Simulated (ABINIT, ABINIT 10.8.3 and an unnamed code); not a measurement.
# Do two plane-wave codes agree on MgO (P6_3mc)?

Wanted: a cross-check of GW on MgO (P6_3mc) between programs and kinds of potentials.

Main program and level: ABINIT 10.8.3 and the unnamed code; PBEsol and many-body steps on it, plane waves.

## Step 1: The starting structure

The structure is hexagonal, space group P6_3mc (No. 186). Conventional cell: a = 3.308 Å, b = 3.308 Å, c = 4.983 Å, α = 90.00°, β = 90.00°, γ = 120.00°. Nearest to Mg lie 4 O at 1.97 to 1.99 Å. O has 4 Mg at 1.97 to 1.99 Å nearest. Farther neighbours and most contacts between anions are not listed.

The cell and positions are those that the Materials Project relaxed with its own functionals (PBE, PBE+U or r2SCAN), kept fixed. This is not the form that MgO usually takes at ambient conditions.

## Step 2: Empty states on the mesh, 3×3×2 mesh, 164 bands

This step: ABINIT 10.8.3; DFT, PBEsol, plane waves, norm-conserving pseudopotentials.

The sums over transitions need many empty states on a uniform mesh; this step solves for them.

run.abi

```
acell 3*1.0 Angstrom
rprim 
  3.307786986490 0.000000000027 0.000000000000
  -1.653893493269 2.864627560595 0.000000000000
  0.000000000000 0.000000000000 4.982881670000
ntypat 2
znucl 12 8
natom 4
typat 1 1 2 2
xred 
  0.333333333333 0.666666666667 0.002159740000
  0.666666666667 0.333333333333 0.502159740000
  0.333333333333 0.666666666667 0.402440260000
  0.666666666667 0.333333333333 0.902440260000
pp_dirpath "pseudos"
pseudos "Mg.upf, O.upf"
ecut 38
ngkpt 3 3 2
nshiftk 1
shiftk 0 0 0
kptopt 1
chksymbreak 0
irdden 1
istwfk *1
nband 164
prtvol 0
optdriver 6
gwr_task "HDIAGO"
paral_kgb 0
occopt 1
indata_prefix "in"
outdata_prefix "out"
tmpdata_prefix "tmp"
```

On the command line:

```bash
OMP_NUM_THREADS=1 mpirun -n 4 abinit run.abi > log
```

The program printed:

```text
.Version 10.8.3 of ABINIT. v10.8.2 released Aug 2026.

 Symmetries : space group P6_3 m c (#186); Bravais hP (primitive hexag.)
[... echo of the input left out ...]
== DATASET  1 ==================================================================
-   mpi_nproc: 4, omp_nthreads: 1 (-1 if OMP is not activated)

--- !DatasetInfo
iteration_state: {dtset: 1, }
dimensions: {natom: 4, nkpt: 6, mband: 164, nsppol: 1, nspinor: 1, nspden: 1, mpw: 3588, }
cutoff_energies: {ecut:  38.0, pawecutdg:  -1.0, }
[...]
Direct band gap semiconductor
 Fundamental gap:     3.365 (eV)
   VBM:     2.259 (eV) at k: [ 0.0000E+00,  0.0000E+00,  0.0000E+00]
   CBM:     5.624 (eV) at k: [ 0.0000E+00,  0.0000E+00,  0.0000E+00]
 Direct gap:         3.365 (eV) at k: [ 0.0000E+00,  0.0000E+00,  0.0000E+00]

== END DATASET(S) ==============================================================
================================================================================

 -outvars: echo values of variables after computation  --------
           etotal      0.0000000000E+00
            nband         164
             nkpt           6
          spgroup         186
 [... the other variables as echoed above ...]

 Calculation completed.
```

The job ended after 62 s (4 MPI ranks of Arm Neoverse V1, shared host; peak memory 3 GiB).

This step gave:

```
gap                                                           : 3.365 eV
k of the valence top                                          : 0, 0, 0
k of the conduction bottom                                    : 0, 0, 0
least direct gap                                              : 3.365 eV
k points computed                                             : 6
lowest point of the top converged band, above the valence top : 109.8746 eV
```

On this mesh the gap is 3.365 eV.

The density comes from a self-consistent run that is not shown.

## Step 3: Screening, 3×3×2 mesh, 73 bands, screening to 141.5 eV

The RPA dielectric matrix is built and inverted for each q.

This step: RPA screening on PBEsol, plane waves, norm-conserving pseudopotentials.

Changes to run.abi since step 2:

```diff
@@ -22,10 +22,11 @@
 chksymbreak 0
-irdden 1
 istwfk *1
-nband 164
-prtvol 0
-optdriver 6
-gwr_task "HDIAGO"
-paral_kgb 0
 occopt 1
+irdwfk 1
+optdriver 3
+nband 73
+ecuteps 5.2
+inclvkb 2
+awtr 1
+symchi 1
 indata_prefix "in"
```

The program printed:

```text
.Version 10.8.3 of ABINIT. v10.8.2 released Aug 2026.

 Symmetries : space group P6_3 m c (#186); Bravais hP (primitive hexag.)
[... echo of the input left out ...]
== DATASET  1 ==================================================================
-   mpi_nproc: 4, omp_nthreads: 1 (-1 if OMP is not activated)

--- !DatasetInfo
iteration_state: {dtset: 1, }
dimensions: {natom: 4, nkpt: 6, mband: 73, nsppol: 1, nspinor: 1, nspden: 1, mpw: 3588, }
cutoff_energies: {ecut:  38.0, pawecutdg:  -1.0, }
electrons: {nelect:   3.20000000E+01, charge:   0.00000000E+00, occopt:   1.00000000E+00, tsmear:   1.00000000E-02, }

 SCREENING: Calculation of the susceptibility and dielectric matrices

 Based on a program developped by R.W. Godby, V. Olevano, G. Onida, and L. Reining.
 Incorporated in ABINIT by V. Olevano, G.-M. Rignanese, and M. Torrent.
.Using double precision arithmetic ; gwpc =  8

[... cell and pseudopotentials left out ...]
--------------------------------------------------------------------------------

 ==== K-mesh for the wavefunctions ====
 Number of points in the irreducible wedge :     6
[... list of points left out ...]
 Together with 12 symmetry operations and time-reversal symmetry
 yields    18 points in the full Brillouin Zone.

 ==== Q-mesh for the screening function ====
 Number of points in the irreducible wedge :     6
[... list of points left out ...]
 Together with 12 symmetry operations and time-reversal symmetry
 yields    18 points in the full Brillouin Zone.

 setmesh: FFT mesh size selected  =    24x   24x   36
          total number of points  =        20736

 vcoul_init : cutoff-mode = AUXILIARY_FUNCTION
 q-points for optical limit:   1
     1)      0.000010    0.000020    0.000030

- screening: taking advantage of time-reversal symmetry
- Maximum band index for partially occupied states nbvw = 16
- Remaining bands to be divided among processors   nbcw = 57
- Number of bands treated by each node ~14

 Number of electrons calculated from density =   32.0000; Expected =   32.0000
 average of density, n =  0.100431
 r_s =    1.3346
 omega_plasma =   30.5696 [eV]

 calculating chi0 at frequencies [eV] :
  1    0.000000E+00    0.000000E+00
  2    0.000000E+00    3.056956E+01

--------------------------------------------------------------------------------
  q-point number  1        q = ( 0.000000, 0.000000, 0.000000) [r.l.u.]
--------------------------------------------------------------------------------
[... chi0 elements left out ...]
 For q-point:  0.000010 0.000020 0.000030
  dielectric constant =   3.1514
  dielectric constant without local fields =   3.3918

  Average fulfillment of the sum rule on Im[epsilon] for q-point    1 :     42.34  [%]
[... wings left out ...]
  q-point number  2        q = ( 0.333333, 0.000000, 0.000000) [r.l.u.]
--------------------------------------------------------------------------------
[... chi0 elements left out ...]
  Average fulfillment of the sum rule on Im[epsilon] for q-point    2 :     48.32  [%]

 [... 4 further q-points ...]
```

Elapsed: 9 s, on 4 MPI ranks; peak memory 0.54 GiB; 36 s of CPU time.

Numbers from this step:

| Quantity | Value |
| --- | --- |
| ε∞ with local fields, on this mesh, along the program's q direction | 3.151 |
| the same without local fields | 3.392 |
| plasma frequency | 30.57 eV |
| plane waves in the screening matrix | 183 |

Local fields lower ε∞ by 7 %. On a Γ-centred mesh this coarse the value itself is usually too large, while a short band sum pulls it down.

## Step 4: ABINIT, norm-conserving, Godby-Needs plasmon pole

The self-energy is evaluated for the states that the input lists, and the levels follow from it, in one-shot runs by the linearised quasiparticle equation.

This step: G0W0 on PBEsol, plane waves, norm-conserving pseudopotentials.

Changes to run.abi since step 3:

```diff
@@ -25,8 +25,15 @@
 irdwfk 1
-optdriver 3
+optdriver 4
 nband 73
+gwcalctyp 0
+ecutsigx 38
+symsigma 1
+nkptgw 1
+kptgw 
+  0.0000000000 0.0000000000 0.0000000000
+bdgw 
+  14 18
 ecuteps 5.2
-inclvkb 2
-awtr 1
-symchi 1
+irdscr 1
+ppmodel 1
 indata_prefix "in"
```

The program printed:

```text
.Version 10.8.3 of ABINIT. v10.8.2 released Aug 2026.

 Symmetries : space group P6_3 m c (#186); Bravais hP (primitive hexag.)
[... echo of the input left out ...]
== DATASET  1 ==================================================================
-   mpi_nproc: 4, omp_nthreads: 1 (-1 if OMP is not activated)

--- !DatasetInfo
iteration_state: {dtset: 1, }
dimensions: {natom: 4, nkpt: 6, mband: 73, nsppol: 1, nspinor: 1, nspden: 1, mpw: 3588, }
cutoff_energies: {ecut:  38.0, pawecutdg:  -1.0, }
electrons: {nelect:   3.20000000E+01, charge:   0.00000000E+00, occopt:   1.00000000E+00, tsmear:   1.00000000E-02, }

 SIGMA: Calculation of the GW corrections

 Based on a program developped by R.W. Godby, V. Olevano, G. Onida, and L. Reining.
 Incorporated in ABINIT by V. Olevano, G.-M. Rignanese, and M. Torrent.
.Using double precision arithmetic ; gwpc =  8

[... cell and pseudopotentials left out ...]
--------------------------------------------------------------------------------

 ==== K-mesh for the wavefunctions ====
 Number of points in the irreducible wedge :     6
[... list of points left out ...]
 Together with 12 symmetry operations and time-reversal symmetry
 yields    18 points in the full Brillouin Zone.

 ==== Q-mesh for screening function ====
 Number of points in the irreducible wedge :     6
[... list of points left out ...]
 Together with 12 symmetry operations and time-reversal symmetry
 yields    18 points in the full Brillouin Zone.

 vcoul_init : cutoff-mode = AUXILIARY_FUNCTION
 q-points for optical limit:   1
     1)      0.000010    0.000020    0.000030
 setmesh: FFT mesh size selected  =    32x   32x   54
          total number of points  =        55296

 Number of electrons calculated from density =   32.0000; Expected =   32.0000
 average of density, n =  0.100431
 r_s =    1.3346
 omega_plasma =   30.5696 [eV]

 === KS Band Gaps ===
  >>>> For spin  1
   Minimum direct gap =   3.3649 [eV], located at k-point      :   0.0000  0.0000  0.0000
   Fundamental gap    =   3.3649 [eV], Top of valence bands at :   0.0000  0.0000  0.0000
                                       Bottom of conduction at :   0.0000  0.0000  0.0000
 SIGMA fundamental parameters:
 PLASMON POLE MODEL  1
 number of plane-waves for SigmaX                 3549
 number of plane-waves for SigmaC and W            183
 number of plane-waves for wavefunctions          3549
 number of bands                                    73
 number of independent spin polarizations            1
 number of spinorial components                      1
 number of k-points in IBZ                           6
 number of q-points in IBZ                           6
 number of symmetry operations                      12
 number of k-points in BZ                           18
 number of q-points in BZ                           18
 number of frequencies for dSigma/dE                 9
 frequency step for dSigma/dE [eV]                0.25
 number of omega for Sigma on real axis              0
 max omega for Sigma on real axis  [eV]           0.00
 zcut for avoiding poles [eV]                     0.10

 EPSILON^-1 parameters (SCR file):
 dimension of the eps^-1 matrix on file            183
 dimension of the eps^-1 matrix used               183
 number of plane-waves for wavefunctions          3549
 number of bands                                    73
 number of q-points in IBZ                           6
 number of frequencies                               2
 number of real frequencies                          1
 number of imag frequencies                          1

 matrix elements of self-energy operator (all in [eV])

 Perturbative Calculation

--- !SelfEnergy_ee
iteration_state: {dtset: 1, }
kpoint     : [   0.000,    0.000,    0.000, ]
spin       : 1
KS_gap     :    3.365
QP_gap     :    5.313
Delta_QP_KS:    1.948
data: !SigmaeeData |
     Band     E0 <VxcDFT>   SigX SigC(E0)      Z dSigC/dE  Sig(E)    E-E0       E
       14   1.814 -19.089 -24.713   4.406   0.789  -0.267 -20.050  -0.961   0.853
       15   1.814 -19.089 -24.713   4.406   0.789  -0.267 -20.050  -0.961   0.853
       16   2.259 -19.448 -24.889   4.360   0.791  -0.265 -20.303  -0.855   1.404
       17   5.624 -10.879  -6.575  -3.021   0.852  -0.173  -9.785   1.094   6.717
       18  10.677 -10.754  -5.463  -3.591   0.854  -0.171  -9.302   1.451  12.129

== END DATASET(S) ==============================================================
================================================================================

 -outvars: echo values of variables after computation  --------
           etotal      0.0000000000E+00
            nband          73
             nkpt           6
          spgroup         186
 [... the other variables as echoed above ...]

 Calculation completed.
```

It took 3.3 s on 4 MPI ranks; peak memory 0.47 GiB; 13 s of CPU time.

This step gave:

* G0W0 gap on the points computed: 5.313 eV
* starting gap on the mesh: 3.365 eV
* k of the valence top: 0, 0, 0
* k of the conduction bottom: 0, 0, 0
* Z at the valence top: 0.791
* Z at the conduction bottom: 0.852
* least direct G0W0 gap on the computed points: 5.313 eV

The gap on the mesh goes from 3.36 eV to 5.31 eV, a correction of +1.95 eV.

## Step 5: Screening, 3×3×2 mesh, 73 bands, screening to 141.5 eV

This step: RPA screening on PBEsol, plane waves, norm-conserving pseudopotentials.

Changes to run.abi since step 4:

```diff
@@ -25,15 +25,14 @@
 irdwfk 1
-optdriver 4
+optdriver 3
 nband 73
-gwcalctyp 0
-ecutsigx 38
-symsigma 1
-nkptgw 1
-kptgw 
-  0.0000000000 0.0000000000 0.0000000000
-bdgw 
-  14 18
 ecuteps 5.2
-irdscr 1
-ppmodel 1
+inclvkb 2
+awtr 1
+symchi 1
+gwcalctyp 2
+nfreqre 16
+freqremax 40 eV
+nfreqim 8
+spmeth 1
+nomegasf 120
 indata_prefix "in"
```

The program printed:

```text
.Version 10.8.3 of ABINIT. v10.8.2 released Aug 2026.

 Symmetries : space group P6_3 m c (#186); Bravais hP (primitive hexag.)
[... echo of the input left out ...]
== DATASET  1 ==================================================================
-   mpi_nproc: 4, omp_nthreads: 1 (-1 if OMP is not activated)

--- !DatasetInfo
iteration_state: {dtset: 1, }
dimensions: {natom: 4, nkpt: 6, mband: 73, nsppol: 1, nspinor: 1, nspden: 1, mpw: 3588, }
cutoff_energies: {ecut:  38.0, pawecutdg:  -1.0, }
electrons: {nelect:   3.20000000E+01, charge:   0.00000000E+00, occopt:   1.00000000E+00, tsmear:   1.00000000E-02, }

 SCREENING: Calculation of the susceptibility and dielectric matrices

 Based on a program developped by R.W. Godby, V. Olevano, G. Onida, and L. Reining.
 Incorporated in ABINIT by V. Olevano, G.-M. Rignanese, and M. Torrent.
.Using double precision arithmetic ; gwpc =  8

[... cell and pseudopotentials left out ...]
--------------------------------------------------------------------------------

 ==== K-mesh for the wavefunctions ====
 Number of points in the irreducible wedge :     6
[... list of points left out ...]
 Together with 12 symmetry operations and time-reversal symmetry
 yields    18 points in the full Brillouin Zone.

 ==== Q-mesh for the screening function ====
 Number of points in the irreducible wedge :     6
[... list of points left out ...]
 Together with 12 symmetry operations and time-reversal symmetry
 yields    18 points in the full Brillouin Zone.

 setmesh: FFT mesh size selected  =    24x   24x   36
          total number of points  =        20736

 vcoul_init : cutoff-mode = AUXILIARY_FUNCTION
 q-points for optical limit:   1
     1)      0.000010    0.000020    0.000030

- screening: taking advantage of time-reversal symmetry
- Maximum band index for partially occupied states nbvw = 16
- Remaining bands to be divided among processors   nbcw = 57
- Number of bands treated by each node ~14

 Number of electrons calculated from density =   32.0000; Expected =   32.0000
 average of density, n =  0.100431
 r_s =    1.3346
 omega_plasma =   30.5696 [eV]

 calculating chi0 at frequencies [eV] :
  1    0.000000E+00    0.000000E+00
  2    2.666667E+00    0.000000E+00
  3    5.333333E+00    0.000000E+00
[...]
23    0.000000E+00    7.785534E+01
 24    0.000000E+00    1.096212E+02

--------------------------------------------------------------------------------
  q-point number  1        q = ( 0.000000, 0.000000, 0.000000) [r.l.u.]
--------------------------------------------------------------------------------
[... chi0 elements left out ...]
  [... further frequencies ...]

 No. of calculated frequencies >  15, stop printing
 For q-point:  0.000010 0.000020 0.000030
  dielectric constant =   3.1772
  dielectric constant without local fields =   3.4200

  Average fulfillment of the sum rule on Im[epsilon] for q-point    1 :     42.35  [%]
[... wings left out ...]
  q-point number  2        q = ( 0.333333, 0.000000, 0.000000) [r.l.u.]
--------------------------------------------------------------------------------
[... chi0 elements left out ...]
  [... further frequencies ...]

 No. of calculated frequencies >  15, stop printing
  Average fulfillment of the sum rule on Im[epsilon] for q-point    2 :     48.33  [%]

 [... 4 further q-points ...]
```

Elapsed: 12 s, on 4 MPI ranks; peak memory 0.76 GiB.

Numbers from this step:

```
ε∞ with local fields, on this mesh, along the program's q direction : 3.177
the same without local fields                                       : 3.42
plasma frequency                                                    : 30.57 eV
plane waves in the screening matrix                                 : 183
```

[end of part 1 of 2]

[Paths, hosts, dates, memory and timing lines, banners, echoed tables and standing remarks are left out of the program output.]

[Logs are printed without paths, hosts, clocks, repeated set-up lines and the standing remarks that a program may print on its own settings, such as how far it seeks lower states.]

[Runs of the session that timed out or met a known fault of the program may be left out.]

[Hosts, paths, dates, database ids (printed as entryN), source tags and the programs' standing remarks are cut or masked in the printed files.]

[G0W0 gaps are taken among the corrected bands and points alone; a level outside them can change the order at an edge.]

[Where the unnamed code stands beside ABINIT at settings called matched, ABINIT's density can come from a denser mesh and the files from another edition; pairs whose starting gaps differed by over 0.03 eV were left out, so agreement reads better than it is.]
